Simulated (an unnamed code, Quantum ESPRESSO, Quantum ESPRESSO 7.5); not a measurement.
**Work function of Mo(110), 5 layers**

Aim: the work function of each face of Mo(110), 5 layers, and how it moves with functional, pseudopotentials and boundary condition.

Main program and level: Quantum ESPRESSO 7.5; plane-wave DFT, PBE, GBRV ultrasoft pseudopotentials (cross-check by the unnamed code with PAW datasets).

**What experiment says.**

“Anisotropic work function of elemental crystals” (2019, arxiv:1902.07811) quotes from earlier work for Mo (clean (110) face): work function (clean (110) face) 4.95 eV.

## 1. The starting structure

The cell holds 5 atoms: 5 Mo. Its edges and angles: a = 2.728 Å, b = 2.728 Å, c = 24.910 Å, α = 90.0°, β = 90.0°, γ = 70.5°. It derives from Mo. Vacuum lies along c.

## 2. Relaxation with pw.x

The free layers are relaxed; atoms flagged 0 0 0 stay at their bulk places.

Input file relax.in:

```
&control
  prefix = 'relax'
  outdir = './out'
  pseudo_dir = './pseudo'
  nstep = 40
  forc_conv_thr = 0.001
  calculation = 'relax'
/
&system
  ibrav = 0
  nat = 5
  ntyp = 1
  ecutwfc = 40
  ecutrho = 200
  occupations = 'smearing'
  smearing = 'mv'
  degauss = 0.02
/
&electrons
  conv_thr = 1e-07
  mixing_beta = 0.4
  electron_maxstep = 120
  mixing_mode = 'local-TF'
/
&ions
/
ATOMIC_SPECIES
  Mo  95.9500  mo_pbe_v1.uspp.F.UPF
CELL_PARAMETERS angstrom
  2.22738636073762 -1.57500000000000 0.00000000000000
  2.22738636073762 1.57500000000000 0.00000000000000
  0.00000000000000 0.00000000000000 24.90954544295050
ATOMIC_POSITIONS crystal
  Mo  0.000000000000 0.000000000000 0.321162022740
  Mo  0.500000000000 0.500000000000 0.410581011370
  Mo  0.000000000000 0.000000000000 0.500000000000 0 0 0
  Mo  0.500000000000 0.500000000000 0.589418988630
  Mo  0.000000000000 0.000000000000 0.678837977260
K_POINTS automatic
  10 10 1 0 0 0
```

Command:

```bash
$ OMP_NUM_THREADS=1 mpirun -n 4 pw.x -nk 4 -in relax.in > relax.out
```

The log of the run:

```text
Program PWSCF v.7.5 starts
[citation notice left out]

     Parallel version (MPI & OpenMP), running on       4 processor cores
     Number of MPI processes:                 4
     Threads/MPI process:                     1

     MPI processes distributed on     1 nodes
[...]
Current dimensions of program PWSCF are:
     Max number of different atomic species (ntypx) = 10
     Max number of k-points (npk) =  40000
     Max angular momentum in pseudopotentials (lmaxx) =  4
     Message from routine setup:
     using ibrav=0 with symmetry is DISCOURAGED, use correct ibrav instead

     K-points division:     npool     =       4
     Subspace diagonalization in iterative solution of the eigenvalue problem:
     a serial algorithm will be used

     G-vector sticks info
     --------------------
     sticks:   dense  smooth     PW     G-vecs:    dense   smooth      PW
     Sum         399     315     99                56473    40267    7579

     Using Slab Decomposition

     bravais-lattice index     =            0
     lattice parameter (alat)  =       5.1551  a.u.
     unit-cell volume          =    1179.4201 (a.u.)^3
     number of atoms/cell      =            5
     number of atomic types    =            1
     number of electrons       =        70.00
     number of Kohn-Sham states=           42
     kinetic-energy cutoff     =      40.0000  Ry
     charge density cutoff     =     200.0000  Ry
     scf convergence threshold =      1.0E-07
     mixing beta               =       0.4000
     number of iterations used =            8  local-TF  mixing
     energy convergence thresh.=      1.0E-04
     force convergence thresh. =      1.0E-03
     Exchange-correlation= SLA  PW   PBE  PBE
                           (   1   4   3   4   0   0   0)
     nstep                     =           40

     celldm(1)=   5.155135  celldm(2)=   0.000000  celldm(3)=   0.000000
     celldm(4)=   0.000000  celldm(5)=   0.000000  celldm(6)=   0.000000

     crystal axes: (cart. coord. in units of alat)
               a(1) = (   0.816497  -0.577350   0.000000 )
               a(2) = (   0.816497   0.577350   0.000000 )
               a(3) = (   0.000000   0.000000   9.131132 )

     reciprocal axes: (cart. coord. in units 2 pi/alat)
               b(1) = (  0.612372 -0.866025  0.000000 )
               b(2) = (  0.612372  0.866025 -0.000000 )
               b(3) = ( -0.000000  0.000000  0.109515 )

     PseudoPot. # 1 for Mo read from file:
     ./pseudo/mo_pbe_v1.uspp.F.UPF
     Pseudo is Ultrasoft + core correction, Zval = 14.0
     Generated by new atomic code, or converted to UPF format
     Using radial grid of  889 points,  6 beta functions with:
                l(1) =   0
                l(2) =   0
                l(3) =   1
                l(4) =   1
                l(5) =   2
                l(6) =   2
     Q(r) pseudized with  6 coefficients,  rinner =    1.000   1.000   1.000
                                                       1.000   1.000

     atomic species   valence    mass     pseudopotential
     Mo               14.00    95.95000     Mo( 1.00)

      8 Sym. Ops., with inversion, found

   Cartesian axes

     site n.     atom                  positions (alat units)
         1        Mo     tau(   1) = (   0.0000000   0.0000000   2.9325728  )
         2        Mo     tau(   2) = (   0.8164966   0.0000000   3.7490694  )
         3        Mo     tau(   3) = (   0.0000000   0.0000000   4.5655660  )
         4        Mo     tau(   4) = (   0.8164966   0.0000000   5.3820625  )
         5        Mo     tau(   5) = (   0.0000000   0.0000000   6.1985591  )

     number of k points=    31  Marzari-Vanderbilt smearing, width (Ry)=  0.0200
                       cart. coord. in units 2pi/alat
        k(    1) = (   0.0000000   0.0000000   0.0000000), wk =   0.0200000
        k(    2) = (   0.0612372   0.0866025   0.0000000), wk =   0.0800000
        k(    3) = (   0.1224745   0.1732051   0.0000000), wk =   0.0800000
        k(    4) = (   0.1837117   0.2598076   0.0000000), wk =   0.0800000
        k(    5) = (   0.2449490   0.3464102   0.0000000), wk =   0.0800000
        k(    6) = (  -0.3061862  -0.4330127   0.0000000), wk =   0.0400000
        k(    7) = (   0.1224745  -0.0000000   0.0000000), wk =   0.0400000
        k(    8) = (   0.1837117   0.0866025   0.0000000), wk =   0.0800000
        k(    9) = (   0.2449490   0.1732051   0.0000000), wk =   0.0800000
        k(   10) = (   0.3061862   0.2598076   0.0000000), wk =   0.0800000
[...]
k(   31) = (  -0.6123724   0.0000000   0.0000000), wk =   0.0200000

     Dense  grid:    56473 G-vectors     FFT dimensions: (  24,  24, 216)

     Smooth grid:    40267 G-vectors     FFT dimensions: (  24,  24, 192)

     Estimated max dynamical RAM per process >     112.34 MB

     Estimated total dynamical RAM >     408.00 MB

     Check: negative core charge=   -0.000001

     Initial potential from superposition of free atoms

     starting charge      69.9947, renormalised to      70.0000

     negative rho (up, down):  3.617E-03 0.000E+00
     Starting wfcs are   65 randomized atomic wfcs

     total cpu time spent up to now is        1.6 secs

     per-process dynamical memory:    64.8 Mb

     Self-consistent Calculation

     iteration #  1     ecut=    40.00 Ry     beta= 0.40
     Davidson diagonalization with overlap
     ethr =  1.00E-02,  avg # of iterations =  2.0

     negative rho (up, down):  1.374E-03 0.000E+00

     total cpu time spent up to now is        4.3 secs

     total energy              =    -696.57231125 Ry
     estimated scf accuracy    <       2.74544287 Ry

     iteration #  2     ecut=    40.00 Ry     beta= 0.40
[...]
negative rho (up, down):  3.012E-04 0.000E+00

[...]
total energy              =    -696.49798241 Ry
     estimated scf accuracy    <       0.93764685 Ry

     iteration #  3     ecut=    40.00 Ry     beta= 0.40
[...]
negative rho (up, down):  1.159E-04 0.000E+00

[...]
total energy              =    -696.49832021 Ry
     estimated scf accuracy    <       0.13405315 Ry

     iteration #  4     ecut=    40.00 Ry     beta= 0.40
[...]
negative rho (up, down):  8.170E-05 0.000E+00

[...]
total energy              =    -696.51480958 Ry
     estimated scf accuracy    <       0.03115254 Ry

     iteration #  5     ecut=    40.00 Ry     beta= 0.40
[...]
Mo               0.5000000000        0.5000000000        0.4094411937
Mo               0.0000000000        0.0000000000        0.5000000000    0   0   0
Mo               0.5000000000        0.5000000000        0.5905588063
Mo               0.0000000000        0.0000000000        0.6778619751

[...]
NEW-OLD atomic charge density approx. for the potential

     Check: negative core charge=   -0.000001

     negative rho (up, down):  3.898E-03 0.000E+00

     total cpu time spent up to now is       83.5 secs

     per-process dynamical memory:    70.1 Mb

     Self-consistent Calculation

     iteration #  1     ecut=    40.00 Ry     beta= 0.40
     Davidson diagonalization with overlap
     ethr =  1.00E-06,  avg # of iterations =  7.9

     negative rho (up, down):  3.783E-03 0.000E+00

     total cpu time spent up to now is       89.8 secs

     total energy              =    -696.51187815 Ry
     estimated scf accuracy    <       0.00242079 Ry

[...]
iteration # 12     ecut=    40.00 Ry     beta= 0.40
[...]
negative rho (up, down):  3.884E-03 0.000E+00

[...]
End of self-consistent calculation

[...]
the Fermi energy is     7.1157 ev

!    total energy              =    -696.51183182 Ry
     estimated scf accuracy    <       0.00000002 Ry
     smearing contrib. (-TS)   =      -0.00135053 Ry
     internal energy E=F+TS    =    -696.51048129 Ry

     The total energy is F=E-TS. E is the sum of the following terms:
     one-electron contribution =   -6119.35394690 Ry
     hartree contribution      =    3066.86833416 Ry
     xc contribution           =     -96.57688137 Ry
     ewald contribution        =    2452.55201283 Ry

     convergence has been achieved in  12 iterations

     negative rho (up, down):  3.884E-03 0.000E+00

     Forces acting on atoms (cartesian axes, Ry/au):

     atom    1 type  1   force =     0.00000000    0.00000000    0.00958226
     atom    2 type  1   force =     0.00000000    0.00000000   -0.00789870
     atom    3 type  1   force =     0.00000000    0.00000000    0.00000000
     atom    4 type  1   force =     0.00000000    0.00000000    0.00789870
     atom    5 type  1   force =     0.00000000    0.00000000   -0.00958226

     Total force =     0.017562     Total SCF correction =     0.000524
     Energy error            =      1.4E-03 Ry
     Gradient error          =      9.6E-03 Ry/Bohr

     number of scf cycles    =   3
     number of bfgs steps    =   2

     energy             old  =    -696.5104684070 Ry
     energy             new  =    -696.5118318235 Ry

     CASE: energy            _new < energy            _old

     new trust radius        =       0.0308007888 bohr
     new conv_thr            =       0.0000000096 Ry

ATOMIC_POSITIONS (crystal)
Mo               0.0000000000        0.0000000000        0.3227923554
Mo               0.5000000000        0.5000000000        0.4088357929
Mo               0.0000000000        0.0000000000        0.5000000000    0   0   0
Mo               0.5000000000        0.5000000000        0.5911642071
Mo               0.0000000000        0.0000000000        0.6772076446

[...]
NEW-OLD atomic charge density approx. for the potential

     Check: negative core charge=   -0.000001

     negative rho (up, down):  3.846E-03 0.000E+00

     total cpu time spent up to now is      120.7 secs

     per-process dynamical memory:    70.1 Mb

[...]
!    total energy              =    -696.51233668 Ry
[...]
Total force =     0.004981     Total SCF correction =     0.000149
[...]
number of bfgs steps    =   3
[...]
energy             new  =    -696.5123366790 Ry
[...]
new trust radius        =       0.0030230532 bohr
[...]
!    total energy              =    -696.51235931 Ry
[...]
Total force =     0.004488     Total SCF correction =     0.000251
[...]
number of bfgs steps    =   4
[...]
energy             new  =    -696.5123593076 Ry
[...]
WARNING: bfgs curvature condition failed, Theta= 0.911
     new trust radius        =       0.0033253585 bohr
[...]
Self-consistent Calculation

     iteration #  1     ecut=    40.00 Ry     beta= 0.40
     Davidson diagonalization with overlap
     ethr =  1.00E-06,  avg # of iterations =  3.5

     Threshold (ethr) on eigenvalues was too large:
     Diagonalizing with lowered threshold

     Davidson diagonalization with overlap
     ethr =  3.62E-08,  avg # of iterations =  3.4

     negative rho (up, down):  3.801E-03 0.000E+00

     total cpu time spent up to now is      191.6 secs

     total energy              =    -696.51238680 Ry
     estimated scf accuracy    <       0.00004677 Ry

[...]
iteration #  7     ecut=    40.00 Ry     beta= 0.40
[...]
negative rho (up, down):  3.801E-03 0.000E+00

[...]
End of self-consistent calculation

          k = 0.0000 0.0000 0.0000 (  4987 PWs)   bands (ev):

   -54.2148 -54.1618 -54.0494 -53.8493 -53.8467 -28.7756 -28.5550 -28.1150
   -27.8985 -27.8164 -27.7045 -27.6263 -27.5458 -27.5452 -27.5342 -27.5130
   -27.3705 -27.3619 -27.2490 -27.2490   0.2103   1.0945   1.8845   2.1258
     2.1934   3.8055   4.1103   4.7660   5.3998   5.4884   5.6441   5.7899
     5.8491   6.0581   6.1887   6.8083   7.5771   8.2096   8.3780   8.4120
     8.4762   8.5379

          k = 0.0612 0.0866 0.0000 (  5010 PWs)   bands (ev):

   -54.1975 -54.1470 -54.0391 -53.8392 -53.8370 -28.7403 -28.5426 -28.1629
   -27.9479 -27.8156 -27.8039 -27.6013 -27.5978 -27.5890 -27.5711 -27.5510
   -27.4224 -27.4049 -27.2891 -27.2890   0.5250   1.3915   2.1828   2.4282
     2.5040   3.8904   4.1710   4.8060   5.1686   5.3975   5.5400   5.6008
     5.7082   6.0343   6.4196   6.9016   7.3024   7.5147   8.0941   8.1525
     8.4276   8.4590

          k = 0.1225 0.1732 0.0000 (  5028 PWs)   bands (ev):

   -54.1508 -54.1078 -54.0130 -53.8127 -53.8114 -28.6457 -28.5309 -28.3171
   -28.1352 -27.9948 -27.8627 -27.7519 -27.7454 -27.6464 -27.6138 -27.5958
   -27.5280 -27.5252 -27.3208 -27.3146   1.3262   2.0414   2.8179   3.0053
     3.1414   4.0892   4.2528   4.6339   4.9513   5.0440   5.2269   5.3594
     5.5634   6.0316   6.2262   6.9783   7.2079   7.9380   8.0915   8.1545
     8.1977   8.4655

          k = 0.1837 0.2598 0.0000 (  5057 PWs)   bands (ev):

   -54.0888 -54.0585 -53.9842 -53.7802 -53.7798 -28.6006 -28.5927 -28.4940
   -28.4204 -28.1945 -28.0371 -27.9363 -27.8724 -27.7291 -27.6580 -27.6555
   -27.5896 -27.5252 -27.3294 -27.3241   2.1223   2.3342   2.8118   3.2329
     3.3364   4.1062   4.2465   4.4566   4.6060   4.9892   5.2659   5.5621
     5.6780   6.2479   6.3221   8.0845   8.2800   8.2961   8.3813   8.4619
     8.6774   8.9564

          k = 0.2449 0.3464 0.0000 (  5070 PWs)   bands (ev):

   -54.0308 -54.0178 -53.9680 -53.7542 -53.7542 -28.7850 -28.7374 -28.6684
   -28.4961 -28.3772 -28.1033 -27.9704 -27.9136 -27.8246 -27.7968 -27.6355
   -27.5540 -27.5523 -27.3334 -27.3296   2.1443   2.2002   2.6552   2.9630
     3.3666   3.8536   3.9803   4.3137   4.3231   4.6544   5.4280   6.1142
     6.5208   7.3570   7.9087   8.2895   8.5848   8.6553   8.8013   8.9909
     9.1203   9.2949

          k =-0.3062-0.4330 0.0000 (  5048 PWs)   bands (ev):

   -54.0022 -54.0021 -53.9681 -53.7443 -53.7443 -28.8671 -28.7897 -28.7762
   -28.5382 -28.4574 -28.0130 -27.9369 -27.9083 -27.9082 -27.9060 -27.5993
   -27.5902 -27.5389 -27.3377 -27.3292   2.0214   2.0867   2.6002   2.8305
     3.3535   3.7499   3.8913   4.1821   4.2085   4.4335   5.7977   6.4002
     6.9683   7.9410   8.5302   8.5751   8.5786   8.7712   8.8316   9.0459
     9.1517   9.7298

[...]
k =-0.2449-0
[key lines of the parts left out:]
total energy              =    -696.51238742 Ry
the Fermi energy is     7.1404 ev
convergence has been achieved in   7 iterations
```

The job ended after 5 min (4 MPI ranks of Arm Neoverse V2, shared host; peak memory 0.58 GiB; 20 min of CPU time).

Step by step:

```tsv
step	energy less that of the first step (eV)	largest force (eV/Å)
1	0.0000	0.6569
2	-0.0252	0.4495
3	-0.0437	0.2464
4	-0.0506	0.0743
5	-0.0509	0.0599
6	-0.0513	0.0538
7	-0.0517	0.0484
8	-0.0523	0.0383
9	-0.0528	0.0221
```

The atoms that moved most (Å):

```tsv
atom	dx	dy	dz	length
Mo1	0.000	0.000	0.056	0.056
Mo5	0.000	0.000	-0.056	0.056
Mo2	0.000	0.000	-0.031	0.031
Mo4	0.000	0.000	0.031	0.031
```

The relaxation lowers the energy by 11 meV an atom. On the free atoms the largest force ends at 0.022 eV/Å.

This step gave:

* free energy: -9476.5353 eV
* Fermi energy: 7.141 eV

(Part 1 of 6 ends here.)

[Logs are printed without paths, hosts, clocks, repeated set-up lines and the standing remarks that a program may print on its own settings, such as how far it seeks lower states.]

[Hosts, paths, dates, database ids (printed as entryN), source tags and the programs' standing remarks are cut or masked in the printed files.]

[Maps of the electrostatic potential energy from the unnamed code leave out the sawtooth potential of an applied field or a dipole correction, so their vacuum need not be flat; planar profiles and work functions include it.]
